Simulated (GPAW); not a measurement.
**O K-edge XANES of TiZnO3 (R-3)**

Aim: the near-edge shape at the O K edge of TiZnO3 (R-3), and what the core hole does to it.

Method: X-ray absorption from dipole matrix elements to empty bands, plane-wave PAW LDA, in GPAW 26.7.0.

### 1. Set-up

Symmetry: R-3, No. 148, trigonal system. Conventional cell: a = 5.129 Å, b = 5.129 Å, c = 14.084 Å, α = 90.00°, β = 90.00°, γ = 120.00°. Zn has 6 O at 2.05 to 2.26 Å nearest. Nearest to Ti lie 6 O at 1.89 to 2.11 Å. Nearest to O lie 2 Ti at 1.89 to 2.11 Å and 2 Zn at 2.05 to 2.26 Å. Farther neighbours and most contacts between anions are not listed.

### 2. Ground state of the crystal

The ground state comes first: it tells whether the system has a gap, which decides how the excited electron is treated.

scf.py reads:

```python
import numpy as np
from ase import Atoms
from ase.parallel import parprint, paropen
from gpaw import GPAW, PW, FermiDirac, Mixer, MixerDif, setup_paths
from gpaw.test import gen
setup_paths.insert(0, '.')
gen('O', name='nch1s', xcname='LDA', corehole=(1, 0, 0), write_xml=True)
from gpaw.mpi import world
world.barrier()

atoms = Atoms('Zn2Ti2O6',
    cell=[[2.56460013, 1.48067258, 4.69462364],
     [-2.56460013, 1.48067258, 4.69462364],
     [0, -2.96134515, 4.69462364]],
    scaled_positions=[[0.360676, 0.360676, 0.360676],
     [0.639324, 0.639324, 0.639324],
     [0.145602, 0.145602, 0.145602],
     [0.854398, 0.854398, 0.854398],
     [0.77646, 0.436772, 0.0505],
     [0.436772, 0.0505, 0.77646],
     [0.0505, 0.77646, 0.436772],
     [0.563228, 0.9495, 0.22354],
     [0.22354, 0.563228, 0.9495],
     [0.9495, 0.22354, 0.563228]],
    pbc=True)
atoms.calc = calc = GPAW(legacy_gpaw=True, mode=PW(500), xc='LDA', setups={4: 'nch1s'},
    kpts={'size': (5, 5, 5), 'gamma': True}, occupations=FermiDirac(0.05),
    charge=0, mixer=Mixer(0.1, 5, 50), maxiter=150,
    convergence={'density': 0.0001}, txt='scf.txt')
energy = atoms.get_potential_energy() + calc.get_reference_energy()
ef = calc.get_fermi_level()
out = dict(energy=energy, fermi=ef, forces=atoms.get_forces().tolist())
parprint(f'all-electron energy {energy:.4f} eV, Fermi level {ef:.4f} eV')
ev = np.array([[calc.get_eigenvalues(k, s) for k in range(len(calc.get_ibz_k_points()))] for s in range(calc.get_number_of_spins())])
out['homo'], out['lumo'], out['counts'] = ev[ev < ef].max(), ev[ev > ef].min(), sorted(set((ev < ef).sum((0, 2)).tolist()))
out['filled'] = (ev[:, 0] < ef).sum(1).tolist()
import json
with paropen('out.json', 'w') as f:
    json.dump(out, f)
```

Run with:

```bash
$ OMP_NUM_THREADS=1 mpirun -n 4 gpaw python scf.py
```

Numbers of over 12 decimals in the logs are rounded to 6 here.

Output:

```text
Input parameters:
  convergence: {density: 0.0001}
  kpts: {gamma: True,
         size: (5, 5, 5)}
  maxiter: 150
  mixer: {backend: pulay,
          beta: 0.1,
          method: separate,
          nmaxold: 5,
          weight: 50}
  mode: {ecut: 500.0,
         name: pw}
  occupations: {fixmagmom: False,
                name: fermi-dirac,
                width: 0.05}
  setups: {4: nch1s}

Initialize ...

[... PAW data sets ...]

Reference energy: -156091.149936  # eV

Spin-paired calculation

[... convergence settings ...]
Symmetries present (total): 1
  [... symmetry matrices ...]

125 k-points: 5 x 5 x 5 Monkhorst-Pack grid
63 k-points in the irreducible part of the Brillouin zone
       k-points in crystal coordinates                weights
   0:     0.00000000    0.00000000    0.00000000          1/125
   1:     0.00000000    0.00000000    0.20000000          2/125
   2:     0.00000000    0.00000000    0.40000000          2/125
   3:     0.00000000    0.20000000   -0.40000000          2/125
   4:     0.00000000    0.20000000   -0.20000000          2/125
   5:     0.00000000    0.20000000    0.00000000          2/125
   6:     0.00000000    0.20000000    0.20000000          2/125
   7:     0.00000000    0.20000000    0.40000000          2/125
   8:     0.00000000    0.40000000   -0.40000000          2/125
   9:     0.00000000    0.40000000   -0.20000000          2/125
          ...
  62:     0.40000000    0.40000000    0.40000000          2/125

Wave functions: Plane wave expansion
  Cutoff energy: 500.000 eV
  Number of coefficients (min, max): 2693, 2738
  Pulay-stress correction: 0.000000 eV/Ang^3 (de/decut=0.000000)
  Using FFTW library
  Wavefunction extrapolation:
    Improved wavefunction reuse through dual PAW basis

Occupation numbers: Fermi-Dirac:
  width: 0.0500  # eV

Eigensolver
   Davidson(niter=2)

Densities:
  Coarse grid: 30*30*30 grid
  Fine grid: 60*60*60 grid
  Total Charge: 0.000000

Density mixing:
  Method: separate
  Backend: pulay
  Linear mixing parameter: 0.1
  old densities: 5
  Width of damping distribution: 1.1
  Damping of long wavelength oscillations: 50

[... Hamiltonian set-up ...]
Number of atoms: 10
Number of atomic orbitals: 68
Number of bands in calculation: 55
Number of valence electrons: 84
Bands to converge: occupied

... initialized

Initializing position-dependent things.

Density initialized from atomic densities
Creating initial wave functions:
  55 bands from LCAO basis set

             Ti

           O Zn
                 O
         O
                O
        O
            ZnO

            Ti

Atomic positions and initial magnetic moments

Positions:
   0 Zn    -0.000000    0.000000    5.079714    ( 0.0000,  0.0000,  0.0000)
   1 Zn     0.000000    0.000000    9.004157    ( 0.0000,  0.0000,  0.0000)
   2 Ti     0.000000    0.000000    2.050640    ( 0.0000,  0.0000,  0.0000)
   3 Ti     0.000000    0.000000   12.033231    ( 0.0000,  0.0000,  0.0000)
   4 O      0.871164    1.646851    5.932746    ( 0.0000,  0.0000,  0.0000)
   5 O      0.990633   -1.577876    5.932746    ( 0.0000,  0.0000,  0.0000)
   6 O     -1.861797   -0.068976    5.932746    ( 0.0000,  0.0000,  0.0000)
   7 O     -0.990633    1.577876    8.151125    ( 0.0000,  0.0000,  0.0000)
   8 O     -0.871164   -1.646851    8.151125    ( 0.0000,  0.0000,  0.0000)
   9 O      1.861797    0.068976    8.151125    ( 0.0000,  0.0000,  0.0000)

Unit cell:
           periodic     x           y           z      points  spacing
  1. axis:    yes    2.564600    1.480673    4.694624    30     0.1412
  2. axis:    yes   -2.564600    1.480673    4.694624    30     0.1412
  3. axis:    yes    0.000000   -2.961345    4.694624    30     0.1412

  Lengths:   5.550591   5.550591   5.550591
  Angles:   55.037769  55.037769  55.037769

Effective grid spacing dv^(1/3) = 0.1582

iter:   1   -86.839990
iter:   2   -81.041147   -0.48  -0.95
iter:   3   -77.144179   -0.73  -1.08
iter:   4   -76.865986   -1.58  -1.41
iter:   5   -76.859607   -0.99  -1.43
iter:   6   -76.608505   -1.94  -1.75
iter:   7   -76.515626   -2.52  -2.07
iter:   8   -76.524925   -3.85  -2.47
iter:   9   -76.514577c  -3.01  -2.44
iter:  10   -76.512331c  -4.46  -2.87
iter:  11   -76.510412c  -4.21  -3.36
iter:  12   -76.509820c  -4.46  -3.59
iter:  13   -76.509802c  -5.13  -3.82
iter:  14   -76.509795c  -6.27  -4.03c
iter:  15   -76.509794c  -7.29  -4.26c
iter:  16   -76.509789c  -6.35  -4.34c
iter:  17   -76.509789c  -7.45c -4.81c

Converged after 17 iterations.

Dipole moment: (0.000000, -0.000000, 0.000000) |e|*Ang

Energy contributions relative to reference atoms: (reference = -156091.149936)

Kinetic:        +59.795836
Potential:      -64.733865
External:        +0.000000
XC:             -71.847011
Entropy (-ST):   -0.000000
Local:           +0.275252
SIC:             +0.000000
--------------------------
Free energy:    -76.509789
Extrapolated:   -76.509789

Showing only first 2 kpts
 Kpt  Band  Eigenvalues  Occupancy
  0    40      4.14433    2.00000
  0    41      4.14433    2.00000
  0    42      7.60020    0.00000
  0    43      8.05566    0.00000

  1    40      3.96714    2.00000
  1    41      4.23174    2.00000
  1    42      7.49352    0.00000
  1    43      7.79677    0.00000

Fermi level: 5.67611

Gap: 3.016 eV
Transition (v -> c):
  (s=0, k=29, n=41, [0.20, 0.20, -0.20]) -> (s=0, k=19, n=42, [0.20, -0.20, -0.20])
Direct/indirect transitions are different
Direct gap: 3.016 eV
Transition at: (s=0, k=19, n=41, [0.20, -0.20, -0.20])

Forces in eV/Ang:
  0 Zn    0.00000   -0.00001    0.04785
  1 Zn   -0.00000    0.00001   -0.04785
  2 Ti   -0.00001    0.00000    0.03702
  3 Ti    0.00001   -0.00000   -0.03702
  4 O    -0.01800   -0.03781    0.06327
  5 O    -0.02376    0.03450    0.06324
  6 O     0.04174    0.00331    0.06323
  7 O     0.02376   -0.03450   -0.06324
  8 O     0.01800    0.03781   -0.06327
  9 O    -0.04174   -0.00331   -0.06323
Scalar-relativistic atomic LDA calculation for O (Oxygen, Z=8)
Core hole in 1s state (1s occupation: 2.0)
300 radial gridpoints.
|------------------------------------------------|
|------------------------------------------------|
[... the atom generator's iteration count ...]

Energy contributions:
-------------------------
Kinetic:      +74.266897
XC:            -7.772280
Potential:   -141.018865
-------------------------
Total:        -74.524248

state      eigenvalue         ekin         rmax
-----------------------------------------------
1s^2.0 :   -18.772897    28.821965        0.130
2s^2.0 :    -0.872866     3.204810        0.874
2p^4.0 :    -0.337925     2.553337        0.813
-----------------------------------------------
(units: Bohr and Hartree)

Generating PAW setup
Kinetic energy of the core from tauc = 57.689706
Cutoffs:
rc(s)=1.300
rc(p)=1.130
rc(d)=1.170
rc(vbar)=1.300
rc(comp)=1.260
rc(nct)=1.300

Kinetic energy of the core states: 57.643930
Charge: 0.0
Core electrons: 2.0
Valence electrons: 6.0
Pseudo-core charge: 0.000776
Shape function alpha=6.299
Pseudo-electron charge 5.666261
state    eigenvalue         norm
--------------------------------
2s(2) :    -0.872866     1.079797
*s    :     0.127134
2p(4) :    -0.337925     0.876472
*p    :     0.662075
*d    :     0.000000
--------------------------------

Diagonalizing with gridspacing h=0.050

state   all-electron     PAW
-------------------------------
2s:      -0.872866    -0.873954
2p:      -0.337925    -0.341740
*d:                    0.050276
*f:                    0.077289
-------------------------------
all-electron energy -156167.6597 eV, Fermi level 5.6761 eV
```

The job ended after 64 s (4 MPI ranks of Intel Xeon 6975P-C (Granite Rapids), shared host; peak memory 0.31 GiB; 4.2 min of CPU time).

The mesh shows a gap of 3.02 eV, so the hole is first treated in a charged cell, without the excited electron.

### 3. Spectrum without a core hole, O atom 5

This cheap baseline ignores the attraction of the hole: it shows the absorber's empty states as they are in the ground state. The data set with a hole of occupation 0 only carries the core orbital.

The absorber has 1 Ti at 1.89 Å, 1 Zn at 2.05 Å, 1 Ti at 2.11 Å and 1 Zn at 2.26 Å (4-fold, site symmetry 1).

xas.py reads:

```python
import numpy as np
from ase import Atoms
from ase.parallel import parprint, paropen
from gpaw import GPAW, PW, FermiDirac, Mixer, MixerDif, setup_paths
from gpaw.test import gen
setup_paths.insert(0, '.')
gen('O', name='nch1s', xcname='LDA', corehole=(1, 0, 0), write_xml=True)
from gpaw.mpi import world
world.barrier()

atoms = Atoms('Zn2Ti2O6',
    cell=[[2.56460013, 1.48067258, 4.69462364],
     [-2.56460013, 1.48067258, 4.69462364],
     [0, -2.96134515, 4.69462364]],
    scaled_positions=[[0.360676, 0.360676, 0.360676],
     [0.639324, 0.639324, 0.639324],
     [0.145602, 0.145602, 0.145602],
     [0.854398, 0.854398, 0.854398],
     [0.77646, 0.436772, 0.0505],
     [0.436772, 0.0505, 0.77646],
     [0.0505, 0.77646, 0.436772],
     [0.563228, 0.9495, 0.22354],
     [0.22354, 0.563228, 0.9495],
     [0.9495, 0.22354, 0.563228]],
    pbc=True)
atoms.calc = calc = GPAW(legacy_gpaw=True, mode=PW(500), xc='LDA', setups={4: 'nch1s'},
    kpts={'size': (5, 5, 5), 'gamma': True}, occupations=FermiDirac(0.02),
    charge=0, mixer=Mixer(0.1, 5, 50), maxiter=150,
    convergence={'density': 0.0001}, txt='scf.txt')
energy = atoms.get_potential_energy() + calc.get_reference_energy()
ef = calc.get_fermi_level()
out = dict(energy=energy, fermi=ef, forces=atoms.get_forces().tolist())
parprint(f'all-electron energy {energy:.4f} eV, Fermi level {ef:.4f} eV')
ev = np.array([[calc.get_eigenvalues(k, s) for k in range(len(calc.get_ibz_k_points()))] for s in range(calc.get_number_of_spins())])
out['homo'], out['lumo'], out['counts'] = ev[ev < ef].max(), ev[ev > ef].min(), sorted(set((ev < ef).sum((0, 2)).tolist()))
out['filled'] = (ev[:, 0] < ef).sum(1).tolist()

from ase.units import Ha
from gpaw.xas import dipole_matrix_elements
nb = int(calc.get_number_of_electrons() / 2) + 77
top, nb = nb, nb + 8 + nb // 12
nscf = calc.fixed_density(kpts={'size': (4, 4, 4), 'gamma': True}, nbands=nb,
    convergence={'bands': top, 'eigenstates': 1e-5}, maxiter=60, txt='nscf.txt')
cell = atoms.cell.array
ops = [cell.T @ U.T @ np.linalg.inv(cell.T) for U in nscf.wfs.kd.symmetry.op_scc]
filled = [42]  # bands filled in the ground state, by spin
E = np.arange(-25, 34, 0.1)
fwhm = np.interp(E, [4, 25], [0.9, 3.5])
Y, X, zero, highest = 0, 0, 1e9, 1e9
for spin in range(nscf.get_number_of_spins()):
    wfs = nscf.wfs
    A = dipole_matrix_elements(wfs.setups[4])
    eps = np.zeros((wfs.kd.nibzkpts, nb))
    d = np.zeros((3, A.shape[1], wfs.kd.nibzkpts, nb), complex)
    for kpt in wfs.kpt_u:
        if kpt.s == spin and 4 in kpt.P_ani:
            eps[kpt.k] = kpt.eps_n * Ha
            d[:, :, kpt.k] = (kpt.weight * wfs.nspins / 2) ** 0.5 * np.inner(A, kpt.P_ani[4])
    world.sum(eps)
    world.sum(d)
    T = np.einsum('amkn,bmkn->abkn', d, d.conj()).real
    T = sum(np.einsum('ai,ijkn,bj->abkn', R, T, R) for R in ops) / len(ops)
    empty = np.ones_like(eps, bool) & (np.arange(nb) >= filled[spin])
    zero, highest = min(zero, eps[empty].min()), min(highest, eps[:, top - 1].min())
    lines = [(eps, T, empty)] if spin == 0 else lines + [(eps, T, empty)]
for eps, T, empty in lines:
    f = np.einsum('aakn->akn', T).reshape(3, -1)
    x = eps.ravel() - zero
    w = np.interp(x, E, fwhm) / 2.35482
    g = np.exp(-0.5 * ((E[:, None] - x) / w) ** 2) / (w * (2 * np.pi) ** 0.5)
    Y = Y + (f * empty.ravel()) @ g.T
    X = X + (f * ~empty.ravel()) @ g.T
out.update(E=E.round(2).tolist(), xas=Y.tolist(), xes=X.tolist(), zero=zero, valid=highest - zero, nk=len(eps), nb=nb)
for i in range(0, len(E), 10):
    parprint(f'{E[i]:7.2f}', *(f'{v:10.3e}' for v in Y[:, i]))
import json
with paropen('out.json', 'w') as f:
    json.dump(out, f)
```

Run with:

```bash
$ OMP_NUM_THREADS=1 mpirun -n 4 gpaw python xas.py
```

Output:

```text
Input parameters:
  convergence: {density: 0.0001}
  kpts: {gamma: True,
         size: (5, 5, 5)}
  maxiter: 150
  mixer: {backend: pulay,
          beta: 0.1,
          method: separate,
          nmaxold: 5,
          weight: 50}
  mode: {ecut: 500.0,
         name: pw}
  occupations: {fixmagmom: False,
                name: fermi-dirac,
                width: 0.02}
  setups: {4: nch1s}

Initialize ...

[...]
*p    :     0.662075
*d    :     0.000000
--------------------------------

Diagonalizing with gridspacing h=0.050

state   all-electron     PAW
-------------------------------
2s:      -0.872866    -0.873954
2p:      -0.337925    -0.341740
*d:                    0.050276
*f:                    0.077289
-------------------------------
all-electron energy -156167.6597 eV, Fermi level 5.7761 eV
[...]
32.00  7.046e-05  6.980e-05  7.169e-05
  33.00  7.476e-05  7.727e-05  7.999e-05
[key lines of the parts left out:]
Converged after 17 iterations.
Dipole moment: (0.000000, -0.000000, 0.000000) |e|*Ang
Free energy:    -76.509789
Fermi level: 5.77610
```

Run time: 1.9 min. Hardware: 4 MPI ranks; peak memory 0.46 GiB.

The O K spectrum, O atom 5, no core hole (energy from the lowest empty level; intensity scaled to a mean of 1 over the first 20 eV; polarised curves are means over the symmetry-equivalent atoms):

```tsv
E (eV)	isotropic	ε ⊥ c	ε ∥ c
-2.0	0.00	0.00	0.00
-1.5	0.00	0.00	0.00
-1.0	0.01	0.00	0.01
-0.5	0.12	0.08	0.19
0.0	0.69	0.53	1.02
0.5	1.57	1.37	1.98
1.0	1.60	1.50	1.81
1.5	0.59	0.55	0.66
2.0	0.43	0.37	0.56
2.5	1.18	1.08	1.38
3.0	2.05	2.08	1.99
3.5	1.83	2.01	1.48
4.0	1.55	1.74	1.17
4.5	1.72	1.91	1.36
5.0	0.95	1.01	0.83
5.5	0.41	0.37	0.50
6.0	0.62	0.50	0.85
6.5	0.92	0.77	1.22
7.0	1.07	0.96	1.28
7.5	1.15	1.12	1.19
8.0	1.15	1.22	1.01
8.5	1.12	1.28	0.78
9.0	1.16	1.40	0.69
9.5	1.20	1.44	0.72
10.0	1.10	1.26	0.78
10.5	0.98	0.99	0.95
11.0	1.02	0.88	1.31
11.5	1.22	0.94	1.76
12.0	1.38	1.07	2.01
12.5	1.42	1.17	1.93
13.0	1.34	1.21	1.60
13.5	1.18	1.17	1.20
14.0	0.99	1.06	0.84
14.5	0.81	0.92	0.59
15.0	0.67	0.78	0.45
15.5	0.58	0.67	0.40
16.0	0.54	0.61	0.39
16.5	0.53	0.59	0.39
17.0	0.54	0.60	0.40
17.5	0.55	0.63	0.40
18.0	0.56	0.64	0.39
18.5	0.55	0.63	0.40
19.0	0.53	0.59	0.41
19.5	0.50	0.54	0.42
20.0	0.48	0.50	0.45
20.5	0.48	0.47	0.50
21.0	0.49	0.46	0.54
21.5	0.50	0.46	0.57
22.0	0.51	0.46	0.60
22.5	0.52	0.47	0.62
23.0	0.53	0.48	0.64
23.5	0.55	0.50	0.66
24.0	0.58	0.52	0.69
24.5	0.60	0.54	0.71
25.0	0.62	0.57	0.73
25.5	0.65	0.60	0.74
26.0	0.67	0.63	0.73
26.5	0.68	0.66	0.72
27.0	0.69	0.68	0.69
27.5	0.69	0.70	0.66
28.0	0.68	0.70	0.63
28.5	0.67	0.70	0.61
29.0	0.67	0.70	0.60
29.5	0.67	0.70	0.60
30.0	0.68	0.71	0.62
30.5	0.69	0.71	0.65
31.0	0.71	0.72	0.69
31.5	0.74	0.74	0.74
32.0	0.77	0.77	0.79
```

Main maxima below 24 eV (height): 0.8 eV (1.77), 3.2 eV (2.13), 4.4 eV (1.75), 7.8 eV (1.16), 9.4 eV (1.20) and 12.4 eV (1.43). A K edge sees empty p states; the first features are O p mixed into the empty d states of the Ti neighbours, and the broad ones above probably into the cations' higher empty bands.

The same matrix elements for filled bands give the O K emission of O atom 5 (ground-state approximation; energy from the lowest empty level, largest value 1):

```tsv
E (eV)	emission
-24.00	0.00
-23.25	0.00
-22.50	0.00
-21.75	0.00
-21.00	0.00
-20.25	0.00
-19.50	0.00
-18.75	0.00
-18.00	0.00
-17.25	0.00
-16.50	0.00
-15.75	0.00
-15.00	0.00
-14.25	0.00
-13.50	0.00
-12.75	0.00
-12.00	0.00
-11.25	0.00
-10.50	0.00
-9.75	0.00
-9.00	0.03
-8.25	0.33
-7.50	0.42
-6.75	0.31
-6.00	0.50
-5.25	0.70
-4.50	0.86
-3.75	1.00
-3.00	0.48
-2.25	0.02
-1.50	0.00
-0.75	0.00
0.00	0.00
0.75	0.00
1.50	0.00
2.25	0.00
3.00	0.00
```

Emission maxima: -7.8 eV (0.46) and -3.8 eV (1.00).

### 4. Supercell without a hole, the energy reference

The photon energy needs a difference of total energies, so the cell and mesh of the coming hole run are first run without a hole.

scf.py reads:

```python
import numpy as np
from ase import Atoms
from ase.parallel import parprint, paropen
from gpaw import GPAW, PW, FermiDirac, Mixer, MixerDif, setup_paths
from gpaw.test import gen
setup_paths.insert(0, '.')
gen('O', name='nch1s', xcname='LDA', corehole=(1, 0, 0), write_xml=True)
from gpaw.mpi import world
world.barrier()

atoms = Atoms('Zn6Ti6O18',
    cell=[[0, -2.96134515, 4.69462364],
     [0, 5.9226903, 4.69462364],
     [-7.69380039, -4.44201773, 0]],
    scaled_positions=[[0.721352, 0.360676, 0],
     [0.05468533, 0.02734267, 0.33333333],
     [0.38801867, 0.69400933, 0.66666667],
     [0.278648, 0.639324, 0],
     [0.61198133, 0.30599067, 0.33333333],
     [0.94531467, 0.97265733, 0.66666667],
     [0.291204, 0.145602, 0],
     [0.62453733, 0.81226867, 0.33333333],
     [0.95787067, 0.47893533, 0.66666667],
     [0.708796, 0.854398, 0],
     [0.04212933, 0.52106467, 0.33333333],
     [0.37546267, 0.18773133, 0.66666667],
     [0.71373067, 0.55000133, 0.88677067],
     [0.047064, 0.216668, 0.220104],
     [0.38039733, 0.88333467, 0.55343733],
     [0.08447467, 0.17925733, 0.87124267],
     [0.417808, 0.845924, 0.204576],
     [0.75114133, 0.51259067, 0.53790933],
     [0.72925867, 0.53447333, 0.24198667],
     [0.062592, 0.20114, 0.57532],
     [0.39592533, 0.86780667, 0.90865333],
     [0.91552533, 0.82074267, 0.12875733],
     [0.24885867, 0.48740933, 0.46209067],
     [0.582192, 0.154076, 0.795424],
     [0.28626933, 0.44999867, 0.11322933],
     [0.61960267, 0.11666533, 0.44656267],
     [0.952936, 0.783332, 0.779896],
     [0.27074133, 0.46552667, 0.75801333],
     [0.60407467, 0.13219333, 0.09134667],
     [0.937408, 0.79886, 0.42468]],
    pbc=True)
atoms.calc = calc = GPAW(legacy_gpaw=True, mode=PW(500), xc='LDA', setups={12: 'nch1s'},
    kpts={'size': (3, 2, 2), 'gamma': True}, occupations=FermiDirac(0.02),
    charge=0, mixer=Mixer(0.1, 5, 50), maxiter=150,
    convergence={'density': 0.0001}, txt='scf.txt')
energy = atoms.get_potential_energy() + calc.get_reference_energy()
ef = calc.get_fermi_level()
out = dict(energy=energy, fermi=ef, forces=atoms.get_forces().tolist())
parprint(f'all-electron energy {energy:.4f} eV, Fermi level {ef:.4f} eV')
ev = np.array([[calc.get_eigenvalues(k, s) for k in range(len(calc.get_ibz_k_points()))] for s in range(calc.get_number_of_spins())])
out['homo'], out['lumo'], out['counts'] = ev[ev < ef].max(), ev[ev > ef].min(), sorted(set((ev < ef).sum((0, 2)).tolist()))
out['filled'] = (ev[:, 0] < ef).sum(1).tolist()
import json
with paropen('out.json', 'w') as f:
    json.dump(out, f)
```

Run with:

```bash
$ OMP_NUM_THREADS=1 mpirun -n 4 gpaw python scf.py
```

Output:

```text
Input parameters:
  convergence: {density: 0.0001}
  kpts: {gamma: True,
         size: (3, 2, 2)}
  maxiter: 150
  mixer: {backend: pulay,
          beta: 0.1,
          method: separate,
          nmaxold: 5,
          weight: 50}
  mode: {ecut: 500.0,
         name: pw}
  occupations: {fixmagmom: False,
                name: fermi-dirac,
                width: 0.02}
  setups: {12: nch1s}

Initialize ...

[...]
2s(2) :    -0.872866     1.079797
*s    :     0.127134
2p(4) :    -0.337925     0.876472
*p    :     0.662075
*d    :     0.000000
--------------------------------

Diagonalizing with gridspacing h=0.050

state   all-electron     PAW
-------------------------------
2s:      -0.872866    -0.873954
2p:      -0.337925    -0.341740
*d:                    0.050276
*f:                    0.077289
-------------------------------
all-electron energy -468502.9682 eV, Fermi level 5.7718 eV
[key lines of the parts left out:]
Converged after 24 iterations.
Dipole moment: (-0.000000, -0.000000, 0.000000) |e|*Ang
Free energy:   -229.518379
Fermi level: 5.77183
```

Elapsed: 2.1 min, on 4 MPI ranks; peak memory 0.53 GiB; 8.2 min of CPU time.

Reference energy: -468502.968 eV with the cores included.

[end of part 1 of 3]

[Banner, clock and machine lines of the logs are left out without a mark of their own.]

[Logs are printed without paths, hosts, clocks, repeated set-up lines and the standing remarks that a program may print on its own settings, such as how far it seeks lower states.]

[Hosts, paths, dates, database ids (printed as entryN), source tags and the programs' standing remarks are cut or masked in the printed files.]

[Lists of maxima count a maximum above −3 eV only where it reaches 4 % of the highest in the window and stands out from its surroundings by 2 % of it (1.5 % where it reaches 55 %); shoulders and weaker maxima are passed over, and of the rest the first, up to two pre-edge ones and the few strongest are named.]
